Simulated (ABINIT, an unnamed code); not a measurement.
# H (I4/mmm): response to strain, field and displacements, part 3 of 3

How stiff is H (I4/mmm), and how do its ions respond?

ABINIT 10.8.3; DFT PBEsol, scalar-relativistic, plane waves, PseudoDojo norm-conserving pseudopotentials.

So far. Step 5 (Zone-centre response): The acoustic modes at Γ come out as far as 0.4 cm⁻¹ from zero, where they should vanish, a small numerical error; the Born charges miss their sum rule by 3.6e-6 e, which is good. Step 6 (Zone-centre analysis): The rule moves no optical mode by more than 0.1 cm⁻¹.

### Step 8. Finite strains in the unnamed code

Finite strains of the cell give the same constants by another road.

This step: DFT PBEsol, scalar-relativistic, plane waves, PseudoDojo norm-conserving pseudopotentials (unnamed code).

Contents of input.yaml:

```yaml
crystal:
  lattice:
    - [-1.7644008744, 1.7644008744, 2.2497192448]
    - [1.7644008744, -1.7644008744, 2.2497192448]
    - [1.7644008744, 1.7644008744, -2.2497192448]
  atoms:
    - { symbol: H, position: [0.9157347904, 0.9157347904, 0.0] }
    - { symbol: H, position: [0.0842652096, 0.0842652096, 0.0] }
kpoints:
  mp_grid: { grid: [8, 8, 8] }
hamiltonian:
  xc: pbesol
  pseudopotentials: { kind: nc, accuracy: standard }
scf:
  occupations: { method: fixed }
output:
  forces: true
  stress: true
  eigenvalues: true
basis:
  ecutwfc: 870.764
elastic:
  mode: relaxed_ion
```

Command:

```sh
$ dft run input.yaml --threads 2 --pin off --max-ram 4096MiB --backend cpu --events-out ev --progress --plain --runs-dir out
```

Numbers of over 12 decimals in the logs are rounded to 6 here.

The log of the run:

```text
Warning: basis.ecutwfc = 870.764 eV is below the records' recommended 979.609905 eV, and the density's cutoff is lower with it unless basis.ecutrho_ratio is high enough to keep the records' density cutoff: compare with a run at a higher cutoff
Engine: dft, aarch64-unknown-linux-gnu
Pseudopotentials: kind: nc
Pseudopotential: H, nc, valence charge 1, recommended cutoff 979.609905 eV (normal), H.nc.paw (PseudoDojo's, or run here from an input of PseudoDojo's; its table is named by hamiltonian.pseudopotentials.accuracy)
Functional definition: PBEsol
  exchange = pbesol_x
  correlation = pbesol_c
Crystal: 2 atoms, lattice volume = 28.014 Å³
Basis set: ecut = 870.764 eV, 1627 PW (Γ), exchange–correlation on 72×72×72 points (8 copies of the dense FFT grid, shifted against one another)
Bands: 5, of which v1, the nominal top of the filled ones, is band 1 counted from 1 (0 counted from 0)
Symmetry: 16 space group operations
Space group: I4/mmm (ITA 139), of the structure as read, at distance tolerance 3.0e-5 Å
k-points: 59 of 512
Non-local potential: H, projectors of the file, l = 0: 2, l = 1: 1
Initial density: superposition of atomic densities (chi_scale 0.1, normalization cell)
Initial wavefunctions: pseudopotential atomic-orbital guess
Functional: x = pbesol(κ = 0.804, μ = 0.123457), c = pbesol(β = 0.046)
SCF iter   1: F=—  HF=-31.792011 eV  |F-HF|=—  |Δ(HF+E_count)|=         —  Δρ=8.15e-2  dr2=1.45e0  ethr=3.10e-3  ⟨swp⟩=4.4  Hψ=2442  notcnv=0  defer=58
preconditioner: auto → none  [insulator: Δε(μ)=10.563 eV  Ē_g=17.055 eV  n_scr=0 (ndim 8)  ℏωp=9.9 eV  f_vac=0.000  ε∞_Penn≈1.3]
SCF iter   2: F=—  HF=-31.307639 eV  |F-HF|=—  |Δ(HF+E_count)|=   4.84e-1  Δρ=2.97e-2  dr2=2.00e-1  ethr=3.10e-3  ⟨swp⟩=2.9  Hψ=997  notcnv=0  defer=114
SCF iter   3: F=—  HF=-31.230410 eV  |F-HF|=—  |Δ(HF+E_count)|=   7.72e-2  Δρ=1.20e-3  dr2=1.82e-4  ethr=3.10e-3  ⟨swp⟩=3.1  Hψ=545  notcnv=0  defer=113
SCF iter   4: F=—  HF=-31.230452 eV  |F-HF|=—  |Δ(HF+E_count)|=   4.20e-5  Δρ=1.48e-4  dr2=7.57e-6  ethr=9.09e-6  ⟨swp⟩=3.7  Hψ=542  notcnv=0  defer=115
SCF iter   5: F=—  HF=-31.230456 eV  |F-HF|=—  |Δ(HF+E_count)|=   4.06e-6  Δρ=1.17e-5  dr2=4.04e-8  ethr=3.78e-7  ⟨swp⟩=2.7  Hψ=456  notcnv=0  defer=113
SCF iter   6: F=—  HF=-31.230456 eV  |F-HF|=—  |Δ(HF+E_count)|=   6.50e-8  Δρ=9.71e-7  dr2=1.47e-10  ethr=2.02e-9  ⟨swp⟩=2.0  Hψ=354  notcnv=0  defer=33
SCF iter   7: F=—  HF=-31.230456 eV  |F-HF|=—  |Δ(HF+E_count)|=  6.66e-10  Δρ=1.28e-7  dr2=4.63e-12  ethr=7.36e-12  ⟨swp⟩=2.0  Hψ=354  notcnv=0  defer=33
SCF iter   8: F=-31.230456 eV  HF=-31.230456 eV  |F-HF|=3.55e-15  |Δ(HF+E_count)|=  2.98e-13  Δρ=2.79e-9  dr2=2.44e-15  ethr=1.00e-12  ⟨swp⟩=4.7  Hψ=1765  notcnv=0
SCF 1 converged in 8 iterations: F = -31.230456 eV  dr2 = 2.44e-15
relax step   1: F+E_penalty+E_count = -31.23045633 eV  Δ(F+E_penalty+E_count) = +0.000e0 eV  max|allowed force component| = 2.529e-4 eV/Å  Δτ_max = 0.0000 Å  (8 SCF iters, accepted)
Initial density: handed on by an earlier stage of this run
Initial wavefunctions: pseudopotential atomic-orbital guess (no wavefunctions were taken with the density)
iter 1 solved again at ethr=1.53e-7 eV; its pass at ethr=3.10e-3 eV (dr2=3.06e-6 eV) is discarded
SCF iter   1: F=—  HF=-31.230456 eV  |F-HF|=—  |Δ(HF+E_count)|=         —  Δρ=2.18e-6  dr2=7.01e-10  ethr=1.53e-7  ⟨swp⟩=2.7  Hψ=3264  notcnv=0  defer=111
eigensolver tolerance schedule: the retry pair's looser diagonalisation over-reported the residual by 4371.20 of it (diagonalisation noise at 0.28 of the residual, at the tolerance the schedule requests for it); recorded, not acted on — ethr = c·dr2/N_el stays at c = 1.0e-1
preconditioner: auto → none  [insulator: Δε(μ)=8.987 eV  Ē_g=15.734 eV  n_scr=0 (ndim 8)  ℏωp=9.9 eV  f_vac=0.028  ε∞_Penn≈1.4]
SCF iter   2: F=—  HF=-31.230456 eV  |F-HF|=—  |Δ(HF+E_count)|=   1.10e-7  Δρ=9.24e-7  dr2=1.21e-10  ethr=3.50e-11  ⟨swp⟩=2.2  Hψ=365  notcnv=0  defer=59
SCF iter   3: F=—  HF=-31.230456 eV  |F-HF|=—  |Δ(HF+E_count)|=  3.89e-11  Δρ=7.13e-8  dr2=1.23e-12  ethr=6.05e-12  ⟨swp⟩=1.8  Hψ=342  notcnv=0  defer=59
SCF iter   4: F=-31.230456 eV  HF=-31.230456 eV  |F-HF|=1.07e-14  |Δ(HF+E_count)|=  1.85e-13  Δρ=2.17e-8  dr2=6.66e-14  ethr=1.00e-12  ⟨swp⟩=4.9  Hψ=641  notcnv=0
SCF 2 converged in 4 iterations: F = -31.230456 eV  dr2 = 6.66e-14
relax step   2: F+E_penalty+E_count = -31.23045633 eV  Δ(F+E_penalty+E_count) = -9.667e-10 eV  max|allowed force component| = 1.324e-5 eV/Å  Δτ_max = 0.0000 Å  (4 SCF iters, accepted)
iter 1 solved again at ethr=1.58e-7 eV; its pass at ethr=3.10e-3 eV (dr2=3.16e-6 eV) is discarded
SCF iter   1: F=—  HF=-31.230456 eV  |F-HF|=—  |Δ(HF+E_count)|=         —  Δρ=9.94e-8  dr2=1.38e-12  ethr=1.58e-7  ⟨swp⟩=2.7  Hψ=3263  notcnv=0  defer=111
eigensolver tolerance schedule: the retry pair's looser diagonalisation over-reported the residual by 2294297.55 of it (diagonalisation noise at an unbounded share of the residual, at the tolerance the schedule requests for it); recorded, not acted on — ethr = c·dr2/N_el stays at c = 1.0e-1
SCF iter   2: F=—  HF=-31.230456 eV  |F-HF|=—  |Δ(HF+E_count)|=   7.71e-8  Δρ=6.86e-8  dr2=8.32e-13  ethr=6.88e-14 (applied; sched 1.00e-12)  ⟨swp⟩=3.6  Hψ=449  notcnv=0  defer=59
SCF iter   3: F=—  HF=-31.230456 eV  |F-HF|=—  |Δ(HF+E_count)|=  4.97e-14  Δρ=4.70e-8  dr2=3.65e-13  ethr=4.16e-14 (applied; sched 1.00e-12)  ⟨swp⟩=1.0  Hψ=295  notcnv=0  defer=59
SCF iter   4: F=-31.230456 eV  HF=-31.230456 eV  |F-HF|=4.97e-14  |Δ(HF+E_count)|=  5.68e-14  Δρ=1.13e-8  dr2=1.55e-14  ethr=1.00e-12  ⟨swp⟩=4.2  Hψ=1805  notcnv=0
SCF 3 converged in 4 iterations: F = -31.230456 eV  dr2 = 1.55e-14
Crystal: 2 atoms, lattice volume = 27.902 Å³
Basis set: ecut = 870.764 eV, 1623 PW (Γ), exchange–correlation on 72×72×72 points (8 copies of the dense FFT grid, shifted against one another)
Symmetry: 8 space group operations
k-points: 95 of 512
iter 1 solved again at ethr=5.05e-6 eV; its pass at ethr=3.10e-3 eV (dr2=1.01e-4 eV) is discarded
SCF iter   1: F=—  HF=-31.230468 eV  |F-HF|=—  |Δ(HF+E_count)|=         —  Δρ=7.09e-4  dr2=8.08e-5  ethr=5.05e-6  ⟨swp⟩=2.4  Hψ=5169  notcnv=0  defer=185
preconditioner: auto → none  [insulator: Δε(μ)=8.962 eV  Ē_g=15.742 eV  n_scr=0 (ndim 8)  ℏωp=9.9 eV  f_vac=0.028  ε∞_Penn≈1.4]
SCF iter   2: F=—  HF=-31.230458 eV  |F-HF|=—  |Δ(HF+E_count)|=   1.06e-5  Δρ=3.00e-4  dr2=1.37e-5  ethr=4.04e-6  ⟨swp⟩=1.0  Hψ=475  notcnv=0  defer=111
SCF iter   3: F=—  HF=-31.230458 eV  |F-HF|=—  |Δ(HF+E_count)|=   5.50e-7  Δρ=2.93e-5  dr2=1.46e-7  ethr=6.84e-7  ⟨swp⟩=1.4  Hψ=515  notcnv=0  defer=39
[...]
SCF iter   5: F=—  HF=-31.230459 eV  |F-HF|=—  |Δ(HF+E_count)|=  3.19e-12  Δρ=7.90e-8  dr2=3.72e-13  ethr=1.00e-12  ⟨swp⟩=4.6  Hψ=1009  notcnv=0
SCF iter   6: F=-31.230459 eV  HF=-31.230459 eV  |F-HF|=4.26e-14  |Δ(HF+E_count)|=  5.68e-13  Δρ=1.94e-8  dr2=2.44e-14  ethr=1.00e-12  ⟨swp⟩=3.9  Hψ=943  notcnv=0
SCF 65 converged in 6 iterations: F = -31.230459 eV  dr2 = 2.44e-14
relax step   1: F+E_penalty+E_count = -31.23045919 eV  Δ(F+E_penalty+E_count) = +0.000e0 eV  max|allowed force component| = 1.967e-5 eV/Å  Δτ_max = 0.0000 Å  (6 SCF iters, accepted)
iter 1 solved again at ethr=1.00e-12 eV; its pass at ethr=3.10e-3 eV (dr2=2.45e-14 eV) is discarded
SCF iter   1: F=—  HF=-31.230459 eV  |F-HF|=—  |Δ(HF+E_count)|=         —  Δρ=1.94e-8  dr2=2.43e-14  ethr=1.00e-12  ⟨swp⟩=1.0  Hψ=4457  notcnv=0  defer=1
SCF iter   2: F=-31.230459 eV  HF=-31.230459 eV  |F-HF|=2.13e-14  |Δ(HF+E_count)|=  1.22e-10  Δρ=1.00e-8  dr2=6.74e-15  ethr=1.00e-12  ⟨swp⟩=3.9  Hψ=943  notcnv=0
SCF 66 converged in 2 iterations: F = -31.230459 eV  dr2 = 6.74e-15
WARN: the elastic stencil's two pairs of strained cells disagree: C33 (strain 33) reads 0.93 GPa from the cells at ±δ and 0.87 from those at ±2δ, which the stencil makes 0.95; C44 (strain 23) reads 0.42 GPa from the cells at ±δ and 0.38 from those at ±2δ, which the stencil makes 0.44; C66 (strain 12) reads 0.28 GPa from the cells at ±δ and 0.24 from those at ±2δ, which the stencil makes 0.29; the limit is 2 % of the  [...]
SCF converged after 4 iterations
Free energy (F): -31.230456 eV
Harris-Foulkes:  -31.230456 eV  (|F-HF|=4.97e-14)
Internal energy: -31.230456 eV  (E = F + TS)
E sigma→0 (E₀):  -31.230456 eV
Fermi energy:    -8.224883 eV
--- Per-component energies (eV) ---
  E_band       = -17.716436
  E_kinetic    = 29.497422
  E_local      = -40.762456  (includes V_loc(G=0)·N_el)
  E_nonlocal   = -5.182198
  E_hartree    = 11.051137
  E_xc         = -18.041798
  E_vxc        = -23.371478  (∫ρ·V_xc dr)
  E_ewald      = -7.792564
  E_smearing   = -0.000000  (= −TS)
  E_closure    = -0.000000  (closes the sum)
  Σ components = -31.230456   (vs F -31.230456, Δ=0.00e0)
--- Forces (eV/Å), atoms counted from 1 ---
  atom   1  H     -0.00000000    -0.00000000     0.00001305
  atom   2  H      0.00000000     0.00000000    -0.00001305
  max |Σ_I F_I| component: 1.69e-21 eV/Å
--- Stress (GPa, compression-positive) ---
        0.003869       0.000000       0.000000
        0.000000       0.003869      -0.000000
        0.000000       0.000000       0.001178
  P = ⅓ Tr σ = 0.0030 GPa (0.030 kbar)
--- Band table (eV; the first three rows and the last of 59) ---
  k-point 0: bands = ["-9.9999", "4.4041", "7.7986", "13.5479", "13.5479"]
  k-point 1: bands = ["-9.8229", "4.0027", "7.2118", "12.3004", "13.6477"]
  k-point 2: bands = ["-9.3616", "3.2325", "6.1551", "10.7110", "10.8625"]
  k-point 58: bands = ["-8.2249", "1.4493", "6.6639", "7.4764", "7.4764"]
--- Elastic constants: 4 strain directions × 4 members + reference (group order 16) ---
  dense FFT box of the reference and of every strained cell: 36×36×36
  strains applied: 11, 33, 23, 12; error gains: componentwise 1.00 (the most a stress slope's error grows in a printed constant), spectral 1.41 (1 for all six strains in a standard setting)
  reference relaxed by the batch: 2 steps; max|allowed force component| 2.53e-4 eV/Å at the deck's positions, 1.32e-5 at the last accepted step, 1.30e-5 by the solve of record
  largest displacement 3.6e-6 Å; the constants are those of the deck's cell at these positions:
  atoms:
    - { symbol: H, position: [0.915736, 0.915736, 0] }
    - { symbol: H, position: [0.084264, 0.084264, 0] }
  C = ∂σ_k/∂η_j (tension-positive GPa; Voigt order 11 22 33 23 13 12):
         0.882      0.070      0.259      0.000      0.000      0.000
         0.070      0.882      0.259      0.000      0.000      0.000
         0.251      0.251      0.955      0.000      0.000      0.000
         0.000      0.000      0.000      0.439      0.000      0.000
         0.000      0.000     -0.000      0.000      0.439      0.000
         0.000      0.000      0.000      0.000      0.000      0.294
  reference stress σ⁰ (GPa):     -0.004     -0.004     -0.001     -0.000     -0.000     -0.000
  C* (energy form; C + prestress term) asymmetry max|C*_kj − C*_jk| = 5.357e-3 GPa — a small one proves nothing (zero by symmetry where the batch's group is 432, −43m or m−3m); a large one is finite-difference/SCF noise where every solve meets its electron count
  moduli (Voigt/Reuss/Hill, GPa): K = 0.43/0.42/0.43   G = 0.38/0.36/0.37   E = 0.86   ν = 0.163
  mechanically stable: yes (min eigenvalue of sym C = 0.29 GPa)
  the stresses are not corrected for the forces that the relaxations left standing (`elastic.f_tol`)
  strain η (Voigt 11):  stress-route row diagonal C_11 = 0.88 GPa, energy-path curvature d²(F+E_count+ΔE)/dδ²/Ω₀ = 0.89 GPa
    cells at ±δ against ±2δ: C11 0.88 and 0.87 GPa, apart by 1.10 % of the column's largest entry
         δ    σ_11 (GPa)             F (eV)   n_scf  n_hpsi   n_pw
    -4.000e-3      -0.0077         -31.2304582       2    6335   1652   relax 2 steps, max|allowed force component| 3.37e-7 eV/Å
    -2.000e-3      -0.0057         -31.2304584       2    6342   1652   relax 2 steps, max|allowed force component| 3.39e-6 eV/Å
     2.000e-3      -0.0022         -31.2304561       2    6325   1658   relax 2 steps, max|allowed force component| 4.91e-6 eV/Å
     4.000e-3      -0.0007         -31.2304594       2    6322   1662   relax 2 steps, max|allowed force component| 8.70e-6 eV/Å
  strain η (Voigt 33):  stress-route row diagonal C_33 = 0.95 GPa, energy-path curvature d²(F+E_count+ΔE)/dδ²/Ω₀ = 0.87 GPa
    cells at ±δ against ±2δ: C33 0.93 and 0.87 GPa, apart by 6.75 % of the column's largest entry
         δ    σ_33 (GPa)             F (eV)   n_scf  n_hpsi   n_pw
    -4.000e-3      -0.0048         -31.2304568       2    3929   1648   relax 4 steps, max|allowed force component| 3.83e-5 eV/Å
    -2.000e-3      -0.0032         -31.2304562       2    3956   1652   relax 3 steps, max|allowed force component| 1.31e-5 eV/Å
     2.000e-3       0.0006         -31.2304564       2    3943   1654   relax 3 steps, max|allowed force component| 1.14e-5 eV/Å
     4.000e-3       0.0021         -31.2304568       2    3958   1655   relax 3 steps, max|allowed force component| 4.27e-5 eV/Å
  strain η (Voigt 23):  stress-route row diagonal C_44 = 0.44 GPa, energy-path curvature d²(F+E_count+ΔE)/dδ²/Ω₀ = 0.38 GPa
    cells at ±δ against ±2δ: C44 0.42 and 0.38 GPa, apart by 9.90 % of the column's largest entry
         δ    σ_23 (GPa)             F (eV)   n_scf  n_hpsi   n_pw
    -4.000e-3      -0.0015         -31.2304559       2    9977   1653   relax 6 steps, max|allowed force component| 2.84e-6 eV/Å
    -2.000e-3      -0.0008         -31.2304563       2    9960   1654   relax 5 steps, max|allowed force component| 2.17e-6 eV/Å
     2.000e-3       0.0008         -31.2304563       2    9959   1654   relax 5 steps, max|allowed force component| 2.50e-6 eV/Å
     4.000e-3       0.0015         -31.2304559       2    9970   1653   relax 6 steps, max|allowed force component| 2.85e-6 eV/Å
  strain η (Voigt 12):  stress-route row diagonal C_66 = 0.29 GPa, energy-path curvature d²(F+E_count+ΔE)/dδ²/Ω₀ = 0.24 GPa
    cells at ±δ against ±2δ: C66 0.28 and 0.24 GPa, apart by 13.42 % of the column's largest entry
         δ    σ_12 (GPa)             F (eV)   n_scf  n_hpsi   n_pw
    -4.000e-3      -0.0010         -31.2304592       2    6344   1654   relax 1 steps, max|allowed force component| 1.97e-5 eV/Å
    -2.000e-3      -0.0006         -31.2304554       2    6349   1656   relax 1 steps, max|allowed force component| 1.45e-5 eV/Å
     2.000e-3       0.0006         -31.2304554       2    6344   1656   relax 1 steps, max|allowed force component| 1.45e-5 eV/Å
     4.000e-3       0.0010         -31.2304592       2    6350   1654   relax 1 steps, max|allowed force component| 1.97e-5 eV/Å
```

Run time: 1.7 min. Hardware: 2 threads of Arm Neoverse N1, shared host; peak memory 0.34 GiB.

Numbers from this step:

```yaml
pressure: 0.002972 GPa
```

The Voigt bulk modulus by finite strains is 0.4307 GPa.

### Step 9. The two compared

The two runs side by side. Further quantities:

```tsv
quantity	ABINIT	unnamed code
C11 (GPa)	2.55	0.88
C13 (GPa)	0.65	0.26
C22 (GPa)	2.55	0.88
C23 (GPa)	0.65	0.26
C33 (GPa)	1.47	0.95
C44 (GPa)	0.82	0.44
C55 (GPa)	0.82	0.44
C66 (GPa)	0.67	0.29
```

### Step 10. What came out

```
space group after relaxation                                           : I4/mmm
volume per atom                                                        : 14.0 Å³
highest optical zone-centre mode (no LO-TO term)                       : 4218 cm⁻¹
lowest optical zone-centre mode                                        : 154.6 cm⁻¹
mean high-frequency dielectric constant                                : 1.46
imaginary optical modes at the zone centre (no q mesh in this session) : none
```

What this shows: The stiffness from the strain response is not confirmed: its largest constant differs from that of finite strains by 65 % of its own size. Second strain derivatives feel the plane waves at the cutoff, so a narrow ecutsm at a modest cutoff spoils them while phonons stay sound. By finite strains the bulk modulus in this cell is 0.4307 GPa. At the PBEsol level the optical modes of H (I4/mmm) at the zone centre run from 155 to 4218 cm⁻¹. These are harmonic frequencies at zero temperature: anharmonic shifts and linewidths and thermal expansion are left out. The unnamed code warns that the cutoff lies 11 % under the one recommended for these files. The structure comes from a database by way of an earlier relaxation and need not be the phase that is stable at ambient conditions.

[Host names and launcher messages were left out of these logs when they were recorded.]

[Logs are printed without paths, hosts, clocks, repeated set-up lines and the standing remarks that a program may print on its own settings, such as how far it seeks lower states.]

[Hosts, paths, dates, database ids (printed as entryN), source tags and the programs' standing remarks are cut or masked in the printed files.]
